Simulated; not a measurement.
# Rb2Ni3S4 (Fmmm): V_Rb, q = −1, part 2 of 2

Aim: the structure, spin and electronic states of V_Rb in Rb2Ni3S4 (Fmmm) with charge −1. The model is a cell of 36 host atoms with 1 Rb taken out.

Plane-wave PAW DFT, PBEsol; relaxation and single points of a defect supercell at fixed charge in a uniform background.

So far: Starting point; Relaxation, PBEsol.

**3. Single point on the relaxed structure**

Level of this step: plane-wave PAW DFT, PBEsol; single point of a charged defect supercell on the structure relaxed with PBEsol.

This run also reports how far each state near the gap is spread.

qm1.point/input.yaml

```yaml
crystal:
  checkpoint: "../qm1.relax.run"
  host: checkpoint
total_charge: -1
basis:
  ecutwfc: 420
  xc_grid: 2
hamiltonian:
  xc: pbesol
kpoints:
  mp_grid: { grid: [1, 1, 1] }
scf:
  occupations: { method: fermi_dirac, width: 0.01 }
  max_iter: 100
output:
  forces: true
  eigenvalues: true
  charged_corrections:
    epsilon: [8.51, 8.48, 4.74]
    static_epsilon: [11.03, 10.99, 8.53]
    defect_position: [0.331068, 0.331068, 0.32427]
  eigenstates: { localisation: true }
  populations: true
  band_densities: [{ bands: [v1, v1] }, { bands: [c1, c1] }]
  write_density: true
  write_potential: true
  volumetric_format: npy
checkpoint:
  read: "../qm1.relax.run"
  write: "../qm1.point.run"
  compress: false
  write_wavefunctions: false
  write_every: 100000
```

Started as:

```sh
dft run input.yaml --threads 4 --pin off --max-ram 6594MiB --backend cpu --events-out ev --progress --plain --runs-dir out
```

Numbers of over 12 decimals in the logs are rounded to 6 here.

Output:

```text
[...]
crystal.checkpoint: the structure is that of <dir>, a `relax` run, at its step 5: its result, under pbesol at a charge of -1 e; 35 atoms read, 0 with a starting moment; crystal.structure_sha256 for this input is
[...]
Crystal: 35 atoms, lattice volume = 779.007 Å³
Basis set: ecut = 420 eV, 15247 PW (Γ), exchange–correlation on 160×160×100 points (8 copies of the dense FFT grid, shifted against one another)
Bands: 226, of which v1, the nominal top of the filled ones, is band 188 counted from 1 (187 counted from 0)
Symmetry: 1 space group operations
[...]
k-points: 1
[...]
Stability of the state it starts from, as read at its close in the unpolarized treatment: not read negative (Ritz values of 1 − χ₀K, real part plus size of imaginary part, from 1.1 to 1.3, by its mixing steps under no symmetry)
[...]
iter 1 solved again at ethr=8.12e-12 eV; its pass at ethr=3.10e-3 eV (dr2=3.05e-8 eV) is discarded
[...]
SCF iter   2: F=-106354.874392 eV  HF=-106354.874392 eV  |F-HF|=4.14e-8  |Δ(HF+E_count)|=   2.75e-5  Δρ=3.06e-6  dr2=6.07e-8  ethr=8.12e-12  ⟨swp⟩=8.0  Hψ=1438  notcnv=0
SCF 1 converged in 2 iterations: F = -106354.874392 eV  dr2 = 6.07e-8
[...]
SCF converged after 2 iterations
Free energy (F): -106354.874392 eV
[...]
Internal energy: -106354.874392 eV  (E = F + TS)
E sigma→0 (E₀):  -106354.874392 eV
Fermi energy:    7.537823 eV
[...]
--- Forces (eV/Å), atoms counted from 1 ---
  atom   1  Rb    -0.00037405     0.00006324     0.00031099
  atom   2  Ni     0.00029600     0.00001123     0.00131453
  [... 2 atoms left out ...]
  atom   5  S     -0.00021523    -0.00018978    -0.00053787
  [... 1 atom left out ...]
  atom   7  S      0.00033951    -0.00019250     0.00042085
  [... 4 atoms left out ...]
  atom  12  Ni     0.00020138     0.00016267     0.00096025
  [... 1 atom left out ...]
  atom  14  S     -0.00080135    -0.00043202    -0.00221332
  [... 1 atom left out ...]
  atom  16  S     -0.00026243     0.00055952    -0.00009563
  [... 5 atoms left out ...]
  atom  22  Ni     0.00004068    -0.00019638    -0.00020812
  atom  23  S     -0.00048310    -0.00059596     0.00036187
  [... 1 atom left out ...]
  atom  25  S     -0.00043450    -0.00020825    -0.00133152
  [... 1 atom left out ...]
  atom  27  Rb    -0.00085212     0.00050946     0.00003683
  [... 8 atoms left out ...]
  max |Σ_I F_I| component: 2.21e-5 eV/Å
[...]
F Makov-Payne    = n/a  (the rows are of the electrons' constant alone; dft place-levels tells what screens the charge)
[...]
--- Band table (eV) ---
[...]
--- Löwdin populations: 35 sites ---
  site symbol       q [e]
     0     Rb      8.2842
     1     Ni     17.5193
  [... 2 atoms left out ...]
     4      S      6.4793
  [... 1 atom left out ...]
     6      S      6.4792
  [... 4 atoms left out ...]
    11     Ni     17.5309
  [... 1 atom left out ...]
    13      S      6.4740
  [... 1 atom left out ...]
    15      S      6.4838
  [... 5 atoms left out ...]
    21     Ni     17.5309
    22      S      6.4838
  [... 1 atom left out ...]
    24      S      6.4742
  [... 1 atom left out ...]
    26     Rb      8.2625
  [... 8 atoms left out ...]
  spilling = 0.009568 (of n_electrons = 376.000000)
--- Band densities, each state counted as filled ---
  window                                       electrons  max residual (eV)  cut levels
  bands: [v1, v1]                               2.000000             1.6e-9           0
  bands: [c1, c1]                               2.000000             1.2e-4           0
```

The job ended after 4.2 s (4 threads of Arm Neoverse V2, shared host; peak memory 0.85 GiB).

From eigenstates.tsv, first k-point; energies on the run's zero. The participation number counts the atoms that a state is spread over, of 35; bands count from 0.

| spin | band | energy (eV) | occupation | participation | largest share on | share |
| --- | --- | --- | --- | --- | --- | --- |
| both | 182 | 6.879 | 2.00 | 14.5 | Ni21 | 0.14 |
| both | 183 | 6.890 | 2.00 | 7.5 | Ni29 | 0.32 |
| both | 184 | 6.891 | 2.00 | 14.0 | Ni3 | 0.14 |
| both | 185 | 6.919 | 2.00 | 9.7 | Ni11 | 0.20 |
| both | 186 | 6.963 | 2.00 | 13.1 | Ni3 | 0.11 |
| both | 187 | 6.982 | 2.00 | 7.1 | Ni2 | 0.32 |
| both | 188 | 8.097 | 0.00 | 23.4 | Ni21 | 0.07 |
| both | 189 | 8.102 | 0.00 | 23.9 | Ni21 | 0.06 |
| both | 190 | 8.210 | 0.00 | 24.8 | Ni3 | 0.07 |
| both | 191 | 8.263 | 0.00 | 22.4 | Ni30 | 0.07 |
| both | 192 | 8.275 | 0.00 | 27.9 | Ni3 | 0.05 |

Under PBEsol at the zone centre alone, the highest filled state is spread over 7 of 35 atoms, and the lowest empty one, 1.11 eV above it, is spread over 23 of 35 atoms.

Löwdin populations of the atoms near the centre, and their excess over far atoms of the same element, which can also hold differences between inequivalent host sites (the log counts sites from 0):

| atom | distance from the centre (Å) | electrons | excess |
| --- | --- | --- | --- |
| S7 | 3.34 | 6.479 | -0.048 |
| S5 | 3.34 | 6.479 | -0.048 |
| S14 | 3.43 | 6.474 | -0.053 |
| S25 | 3.43 | 6.474 | -0.053 |
| S23 | 3.44 | 6.484 | -0.043 |
| S16 | 3.44 | 6.484 | -0.043 |
| Rb27 | 3.53 | 8.262 | -0.017 |
| Ni22 | 3.56 | 17.531 | -0.008 |

Smooth density of the highest filled band in the ac plane at fractional y = 0.330, through the centre, with atoms of S and Rb within 0.45 Å of it.

Ten steps, logarithmic in the rise over the least value, from '_' (-0.05 × 1e-2 Å⁻³) to '@' (1.61 × 1e-2 Å⁻³), each cell a mean:
```
==--====--::--::::::::--::::--::==++++++--::--::::::::::------__
++++----::::--------::--::--==++****==--::------::::::::::----==
##**==::::----------::----==**%%%%##==--------::::::::::::--==**
##**--::::----====--::--==**%%@@@@**======--::::::::::::::--++##
**==--::::--======--::--==**%%@@%%==++++==--::------::::--==++**
------::::--======--::--==**####++==++++--::::--------::::--====
------::::--======--::----==++==--======--::----------::::::----
------::::----------::::------::--------::::--------::::::::::::
::::::::::::------::::::::::::::--------::::::------::::::::::::
::::::::::::::::::::::::::::::::::::::::::::::::::::::::::::::::
::----------::::::::::::::::::::::::::::::::::::::::::::::::::::
::--------------::::::::::::::::::::::::::::::::::::::::::::::::
--------==------::::::::::::::::::----::::::::::::::::::::::::::
::------==------::::::::::::------------::::::::::::::::::::::::
::::--------------::::::::::----======----::::::::::::::::::::::
--==----------::::::::::::----==++====----::::::::::::::::::::::
==**++--------::::::::::----==++++====------::::::::::::::::::--
++##**--==----::::::::::----==++==--======--::::::::::::::------
==**==**++--::::--::::::::----======++**++--::::--::::::--------
====****++--::--::--::::--::----==++****==--::::--::::::--------
```
Columns run along a (11.4 Å), rows up along c (7.4 Å). Atoms in or near the plane, at fractional coordinates: S at (0.03, 0.79), Rb at (0.83, 0.32), S at (0.53, 0.80).

Smooth density of the lowest empty band in the ac plane at fractional y = 0.330, through the centre, with atoms of S and Rb within 0.45 Å of it.

Values in units of 1e-2 Å⁻³, 11 rows by 16 columns, each cell a mean:
```
0.1 0.1 0.0 0.0 0.0 0.0 0.0 0.0 0.2 0.2 0.0 0.0 0.0 0.0 0.0 0.0
0.5 0.0 0.0 0.0 0.0 0.0 0.0 0.2 1.7 1.5 0.1 0.0 0.0 0.0 0.1 0.7
0.8 0.0 0.0 0.0 0.0 0.1 0.2 0.4 0.5 0.7 0.1 0.0 0.1 0.0 0.3 1.7
0.1 0.1 0.1 0.1 0.1 0.2 0.4 0.8 0.2 0.0 0.0 0.1 0.1 0.0 0.1 0.3
0.1 0.1 0.1 0.1 0.1 0.2 0.3 0.3 0.1 0.0 0.0 0.0 0.0 0.0 0.0 0.0
0.1 0.1 0.1 0.1 0.1 0.1 0.1 0.1 0.0 0.0 0.0 0.0 0.0 0.0 0.0 0.0
0.1 0.1 0.1 0.1 0.1 0.0 0.0 0.0 0.0 0.1 0.0 0.0 0.0 0.0 0.0 0.0
0.1 0.1 0.1 0.0 0.0 0.0 0.0 0.0 0.1 0.1 0.0 0.0 0.1 0.0 0.0 0.0
0.1 0.1 0.0 0.0 0.0 0.0 0.0 0.0 0.0 0.0 0.0 0.0 0.0 0.0 0.0 0.1
0.3 0.4 0.0 0.0 0.0 0.0 0.0 0.0 0.4 0.2 0.0 0.0 0.0 0.0 0.0 0.0
0.7 0.5 0.0 0.0 0.0 0.0 0.0 0.0 0.5 0.3 0.0 0.0 0.0 0.0 0.0 0.0
```
Columns run along a (11.4 Å), rows up along c (7.4 Å). Atoms in or near the plane, at fractional coordinates: S at (0.03, 0.79), Rb at (0.83, 0.32), S at (0.53, 0.80).

Electrostatic potential energy in the ac plane at fractional y = 0.330, through the centre, with atoms of S and Rb within 0.45 Å of it. With pseudopotentials it is smooth inside the atoms' cores, unlike the true potential.

Ten even steps from '0' (-32 eV) to '9' (12 eV), each cell a mean:
```
76789999999999987678999999999998
77899999999999987778999999999998
32589999999999852258999999999986
00379999999999610037999999999971
00389999889998500038999999999850
02689998889998621379999999999862
67899999999999877899999999999987
99999999999999999999999999999999
99999999999999999999999999999999
99999999999999999999999998888999
99999999999999999999999988667889
99999999999999999999999874113689
99999999999999999999999850000589
99999999999999999999999730000589
99999999999999999999999740002789
99999999999999999999999863247899
98899999999999999888999987788999
86689999999999997668999999999999
63479999999999985347999999999998
53589999999999985358999999999998
```
Columns run along a (11.4 Å; values clipped at the 3rd and 97th percentile), rows up along c (7.4 Å). Atoms in or near the plane, at fractional coordinates: S at (0.03, 0.79), Rb at (0.83, 0.32), S at (0.53, 0.80).

From the caveats of place-levels on the PBEsol run of this state at the zone centre alone, each cut to its opening words:

- charge −1: how wide its charge is, is not read beside other atoms or cores, and a band state would take no correction
- charge −1: its only k-point is the zone centre, where a defect's energies can be off by tenths of an eV or more
- charge −1: its displacements don't fall off away from the defect: farther atoms stand 0.027 Å off the host's places

**4. Results**

```json
{"charge": "−1", "total moment": "none, the run has no spin polarisation", "energy gained in the first finished relaxation of this state as set up": "0.45 eV, from the randomly displaced start", "largest displacement from the ideal sites": "0.29 Å", "atoms nearest to the centre": "S 3.34, S 3.34, S 3.43, S 3.43, S 3.44, S 3.44 Å", "correction by place-levels, image charge and alignment (PBEsol)": "0.64 eV", "highest filled state at the first k-point": "spread over 7 of 35 atoms", "lowest empty state at the first k-point": "1.11 eV above it, spread over 23 of 35 atoms"}
```

At charge −1 the cell relaxes by 0.45 eV from its start (a figure that depends in part on that start) in its first finished relaxation; after the last one (PBEsol) atoms stand up to 0.29 Å from the ideal sites; at the first k-point the highest filled state is spread over 7 of 35 atoms and the lowest empty one lies 1.11 eV above it. place-levels (PBEsol) holds charge −1 at 0 μB, and puts (0/−1) at 0.05 eV above the valence top, with a gap of 0.69 eV. The energy fell by 0.448 eV from the randomly displaced start; against the sites as typed, Rb27 ends farthest off, by 0.29 Å, once the mean shift is taken out. Limits: sampling at the zone centre alone can move energies of charged and open-shell states by tenths of an eV or more in cells of this size; the images are only 7.4 Å apart; PBEsol makes the gap too small and tends to spread out bound carriers.

[Logs are printed without paths, hosts, clocks, repeated set-up lines and the standing remarks that a program may print on its own settings, such as how far it seeks lower states.]

[Hosts, paths, dates, database ids (printed as entryN), source tags and the programs' standing remarks are cut or masked in the printed files.]

[A defect's name tells the site on which it was built; relaxed atoms can leave that site.]

[For some hosts the program warned that the k-mesh of the response run may be too coarse for force constants and the static dielectric constant; such warnings are not shown here.]
